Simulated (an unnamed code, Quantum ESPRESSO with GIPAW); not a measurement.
# C_Q, η_Q and the second-order shift of 17O in ZrO2

A plane-wave PAW calculation (PBEsol, the unnamed code) gives this electric field gradient, in 10²¹ V/m² and Cartesian axes, at one O site of ZrO2 (atom 6; bound to Zr3; site symmetry m):

```
     -1.3864        0.0000        0.2740
      0.0000        0.8866        0.0000
      0.2740        0.0000        0.4998
```

17O has spin 5/2, Q = -0.02558 barn and |γ|/2π = 5.7742 MHz/T. The cell is the Pnma form of a database entry, atoms relaxed, static and at 0 K. 

**Task.** Find C_Q, η_Q and ν_Q, and the shift and width of the central transition under fast MAS at 11.7 T and 20 T.

1. The tensor is symmetric and traceless. Its eigenvalues, ordered by size, are V_xx = 0.5388, V_yy = 0.8866 and V_zz = -1.4254.

2. η_Q = (V_xx − V_yy)/V_zz = 0.244.

3. C_Q = eQV_zz/h. One unit of 10²¹ V/m² with one barn gives 24.18 MHz, so C_Q = 24.18 × −0.02558 × −1.4254 = 0.882 MHz. A spectrum shows its size, not its sign.

4. ν_Q = 3C_Q/[2I(2I−1)] = 0.132 MHz in size, and P_Q = |C_Q|√(1 + η²/3) = 0.890 MHz.

5. The resonances lie at ν0 = 67.56 and 115.48 MHz, so ν_Q/ν0 is 0.002 at most and second order holds. The centre of gravity moves by δ_Q = −(3/40)(P_Q/ν0)² F × 10⁶ ppm, with F = [I(I+1) − 3/4]/[I²(2I−1)²] = 0.08: -1.04 ppm at 11.7 T and -0.357 ppm at 20 T.

6. Summing the second-order term over orientations gives a full width of 2.37 ppm (0.16 kHz) and 0.811 ppm (0.094 kHz). In ppm both fall as 1/B²: (11.7/20)² = 0.342. The spinning rate must pass the static width for this shape to show cleanly.

Cost of the run (unnamed code, SCF and fields at the nuclei, PBEsol, ZrO2, 12 atoms, k-mesh 3×5×4, cutoff 420 eV): 2 s of wall time on 4 threads of Arm Neoverse V2, shared host.

[Banner, clock, file and message-heading lines were taken out of the pw.x and gipaw.x logs.]

[Logs are printed without paths, hosts, clocks, repeated set-up lines and the standing remarks that a program may print on its own settings, such as how far it seeks lower states.]

[Hosts, paths, dates, database ids (printed as entryN), source tags and the programs' standing remarks are cut or masked in the printed files.]

[This study's Quantum ESPRESSO runs used a patched development version (8.0dev).]
